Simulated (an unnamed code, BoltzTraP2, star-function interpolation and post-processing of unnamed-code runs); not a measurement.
# Lorenz number and thermopower of n-type cubic SiC at 600 K and 3×10¹⁹ electrons per cm³

I want to split a measured thermal conductivity of n-type SiC into its lattice and electronic parts. The electronic part is κ_e = LσT, and the habit is to insert the Sommerfeld value of L, which belongs to a metal. At this doping the electrons are neither a classical gas nor a strongly degenerate one, so I work out L by hand, with the thermopower S from the same integrals, and hold both against a full-band calculation.

## What L measures

For a conductivity σ(E) per unit energy, the transport integrals are

K_p = ∫ σ(E) (E − μ)^p (−∂f/∂E) dE

with σ = K₀, S = K₁/(qTK₀) and, at zero current, κ_e = (K₂ − K₁²/K₀)/(q²T). I measure E from the band edge and write x = E/k_BT, η = μ/k_BT. Averages are taken with the weight σ(x)(−∂f/∂x). Then

S = (k_B/q)(⟨x⟩ − η)

L = κ_e/(σT) = (k_B/e)² (⟨x²⟩ − ⟨x⟩²)

L is thus the variance of the energy carried by the current, and η enters only through the weight.

I now make two approximations. The valleys are parabolic, so velocity squared (∝ E) times density of states (∝ E^{1/2}) gives E^{3/2}. The relaxation time τ is constant, chiefly because the full calculation assumes the same. With σ(x) ∝ x^{3/2}, integration by parts gives

⟨x⟩ = (5/2) F_{3/2}/F_{1/2}

⟨x²⟩ = (35/4) F_{5/2}/F_{1/2}

F_j(η) = [1/Γ(j+1)] ∫₀^∞ x^j dx/(1 + e^{x−η})

Without degeneracy the variance is 5/2; at strong degeneracy it is π²/3.

## Data

The crystal is the cubic, zinc-blende form, with an indirect gap. Its starting structure came from the Crystallography Open Database. The cell was relaxed in LDA and then kept for the RPBE bands. RPBE finds this cell under compression, so the computed masses and gap are not those of the crystal at its RPBE equilibrium volume. The conduction minimum lies at X, on the zone boundary, where opposite points are equivalent; this leaves three whole ellipsoids.

| quantity | symbol | value | unit | origin |
| --- | --- | --- | --- | --- |
| temperature | T | 600 | K | chosen condition |
| electron density | n | 3.00×10¹⁹ | cm⁻³ | chosen condition |
| longitudinal mass of the conduction valley at the X point | m_l | 0.661 | m₀ | computed [1] |
| transverse mass (twofold) of the conduction valley at the X point | m_t | 0.225 | m₀ | computed [1] |
| number of equivalent valleys in the zone | g | 3 | – | computed [1] |
| non-parabolicity α of E(1 + αE) = ħ²k²/2m, from the computed band at two small steps from the extremum, mean over the light directions, conduction valley (context) | α | 0.25 | 1/eV | computed [1] |
| fundamental gap, indirect, from the Γ point to the X point (context) | E_g | 1.35 | eV | computed [1] |
| measured gap of the crystal, as context (indirect gap) | E_g^exp | 2.4 | eV | measured [2] |

[1] Computed: unnamed code, DFT RPBE, scalar-relativistic, plane waves, PAW.

[2] Measured: "Insight into the structural, elastic and electronic properties of a new orthorhombic 6O-SiC polytype" (2020, PubMed Central 7200658); literature value; measurement temperature and method not stated.

Constants: k_B = 8.6173×10⁻⁵ eV/K; h = 6.6261×10⁻³⁴ J s; k_B = 1.3806×10⁻²³ J/K; m_0 = 9.1094×10⁻³¹ kg; e = 1.6022×10⁻¹⁹ C.

## Where the Fermi level lies

The masses enter L and S only through η, so I need the density-of-states mass and not the conductivity mass.

k_BT = 8.6173×10⁻⁵ eV/K × 600 K = 0.05170 eV

m_d = (m_l m_t²)^{1/3} = (0.661 × 0.225²)^{1/3} m₀ = 0.322 m₀

For a free-electron mass, with 10⁻⁶ converting m⁻³ to cm⁻³,

N₀ = 2(2πm₀k_BT/h²)^{3/2}

2πm₀k_BT = 2π × 9.1094×10⁻³¹ kg × 1.3806×10⁻²³ J/K × 600 K = 4.741×10⁻⁵⁰ kg J

N₀ = 2 × [4.741×10⁻⁵⁰/(6.6261×10⁻³⁴)²]^{3/2} × 10⁻⁶ = 7.097×10¹⁹ cm⁻³

The three valleys together give

N_c = g(m_d/m₀)^{3/2} N₀ = 3 × 0.322^{3/2} × 7.097×10¹⁹ = 3.89×10¹⁹ cm⁻³

u = n/N_c = 3.000×10¹⁹/3.89×10¹⁹ = 0.7712

The Joyce–Dixon series inverts u = F_{1/2}(η) well at such a density:

η = ln u + u/√8 − (√3/9 − 3/16)u²

η = −0.2598 + 0.2727 − 0.002944 = 0.009909

The Fermi level sits almost exactly at the band edge.

## The averages

The three integrals are found by numerical quadrature at this η. They can be repeated with x = t² and Simpson's rule, refining the step and raising the upper limit until the digits stand. The prefactors need Γ(3/2) = √π/2, Γ(5/2) = 3√π/4 and Γ(7/2) = 15√π/8.

Fermi-Dirac integrals at this η (normalised Fermi-Dirac integrals F_j(η) = [1/Γ(j+1)] ∫₀^∞ x^j dx/(1 + e^{x−η}) by numerical quadrature):

| j | F_j(η) |
| --- | --- |
| 1/2 | 0.77116 |
| 3/2 | 0.87481 |
| 5/2 | 0.93618 |

F_{1/2} returns the reduced density u, which checks the series.

⟨x⟩ = 2.5 × 0.87481/0.77116 = 2.8360

⟨x²⟩ = 8.75 × 0.93618/0.77116 = 10.622

(k_B/e)² = (1.3806×10⁻²³/1.6022×10⁻¹⁹)² = 0.7425×10⁻⁸ V²/K²

L = 0.7425×10⁻⁸ × (10.622 − 2.8360²) = 1.91×10⁻⁸ V²/K²

The Sommerfeld value, for contrast, is

L_S = (π²/3) × 0.7425×10⁻⁸ = 2.44×10⁻⁸ V²/K²

For electrons q = −e, and with 10⁶ converting V to μV

S = −(1.3806×10⁻²³/1.6022×10⁻¹⁹) × 10⁶ × (2.8360 − 0.009909) = −243.5 μV/K

## Against the full bands

The reference is itself computed: Boltzmann transport in rigid RPBE bands at constant τ. My masses come from the same functional and the same compressed cell, so this tests the parabolic valley, but not the functional, the cell or the scattering law.

| quantity | by hand | reference | unit | hand value less reference |
| --- | --- | --- | --- | --- |
| Lorenz number, parabolic band | 1.91 | 1.90 (a) | 10⁻⁸ V²/K² | +0.010 (+0.5 %) |
| Sommerfeld value used at this density | 2.44 | 1.90 (a) | 10⁻⁸ V²/K² | +0.540 (+28 %) |
| thermopower | −243.5 | −244.1 (a) | μV/K | +0.60 (+0.2 %) |
| reduced Fermi level η | 0.009909 | −0.0561 (a) | – | +0.0660 |

(a) Full calculation: unnamed-code runs, post-processed by BoltzTraP2 26.3.1, DFT RPBE, scalar-relativistic, plane waves, PAW; rigid bands, constant relaxation time.

The Lorenz numbers agree to within one or two units of the last digit; I can't say it more closely, because my unrounded value lies almost exactly where the last digit would round up. This is a mild test, since the variance, about 2.6, has hardly left its non-degenerate value of 5/2. The Sommerfeld value is 28 % too high because its weight assumes a Fermi level deep in the band.

The Fermi level is more telling: mine is higher by 0.0660. Non-parabolicity argues for this sign. With E(1 + αE) = ħ²k²/2m the density of states grows by a factor 1 + (5/2)αE to first order. Here αk_BT is about 0.013 and the mean electron energy, (3/2)(F_{3/2}/F_{1/2})k_BT, is about 1.7 k_BT. The valley then holds some 5 to 6 % more electrons at a given η. The series gives dη/d ln u ≈ 1.3, so η would drop by about 0.07 if α were the same in all directions. In the computed bands, however, the heavy axis is nearly parabolic. With α acting only across that axis the factor 5/2 becomes 4/3, and the drop is about 0.04. Farther from the minimum the computed bands deviate from the parabola more strongly than this α says, at least along the diagonal across the axis, and this adds to the drop.

The thermopowers differ by only 0.60 μV/K, but the reference is not settled that finely. A second interpolation of the same bands gives a slightly more negative S, which lies farther from the reference than my value does. The 0.2 % is therefore not a measure of the parabolic band's error. The closeness also rests partly on cancellation. S contains ⟨x⟩ − η, so a lower η must be nearly matched by a lower ⟨x⟩. Part of this follows from the lower Fermi level itself. Another part comes from σ(E), which non-parabolicity multiplies by about 1 − αE/2, trimming the high energies. Each lowers ⟨x⟩ by roughly 0.02; together they supply a little over half of what is needed. The stronger deviation of the bands at higher energy acts in the same direction.

## Using the numbers

For constant τ I would use L = 1.91×10⁻⁸ V²/K² with S = −243.5 μV/K, where the decimal of S is finer than the agreement between the two interpolations. The larger doubt for a real sample is the scattering. If τ ∝ E^r, the non-degenerate weight is x^{3/2+r}e^{−x}, whose mean and variance are both 5/2 + r. In that limit acoustic phonons, with r = −1/2, lower L by 20 % and, at fixed η, |S| by about 43 μV/K; at the present doping both shifts are somewhat smaller. Ionised impurities push both the other way. The stiff optical phonons of SiC scatter inelastically, so even a single r is a simplification.

A thermopower measured on the same sample, with n from a Hall measurement and not from the donor dose, helps to choose r. The mass limits this: 10 % on m_d changes N_c by 15 % and |S| by a little over 10 μV/K, which is still well below the shift between the two scattering laws. The compressed cell is one possible source of an error in m_d, and I have no size for it.

The lattice part is κ − LσT. An error in L reaches it only in proportion to the electrons' share of the heat, LσT/κ, which the measured σ and κ give. If that share were a tenth, a 20 % error in L would misplace 2 % of the total. This is an illustration and not an estimate for SiC: in a good crystal the stiff, light lattice conducts heat so well that the share should be far smaller, and the choice of L then hardly touches the lattice part. If κ_e itself is the quantity wanted, the whole 20 % remains, and the scattering law has to be settled first.

Measured cost of this study's runs, whether or not they are used above (SiC, 2 atoms), all on 2 threads of Arm Neoverse V2, shared host:

| program | run | level | k-mesh | cutoff | dense mesh | runs | wall time |
| --- | --- | --- | --- | --- | --- | --- | --- |
| unnamed code | cell relaxation | LDA | 10×10×10 | 420 eV | – | 2 | 1.1 to 3.8 s each |
| unnamed code | relaxation of atoms and states at listed k-points | LDA | 8×8×8 | 420 eV | – | 2 | 3 s each |
| unnamed code | SCF | RPBE | 10×10×10 | 420 eV | – | 1 | 0.71 s |
| unnamed code | SCF, dense-mesh levels and bands, from a saved state | RPBE | 10×10×10 | 420 eV | 24×24×24 | 1 | 3.5 s |
| unnamed code | SCF and states at listed k-points, from a saved state | RPBE | 10×10×10 | 420 eV | – | 1 | 1.4 s |
| BoltzTraP2 | BoltzTraP2 interpolation and integration | RPBE | – | – | 24×24×24 | 1 | 8.3 s |
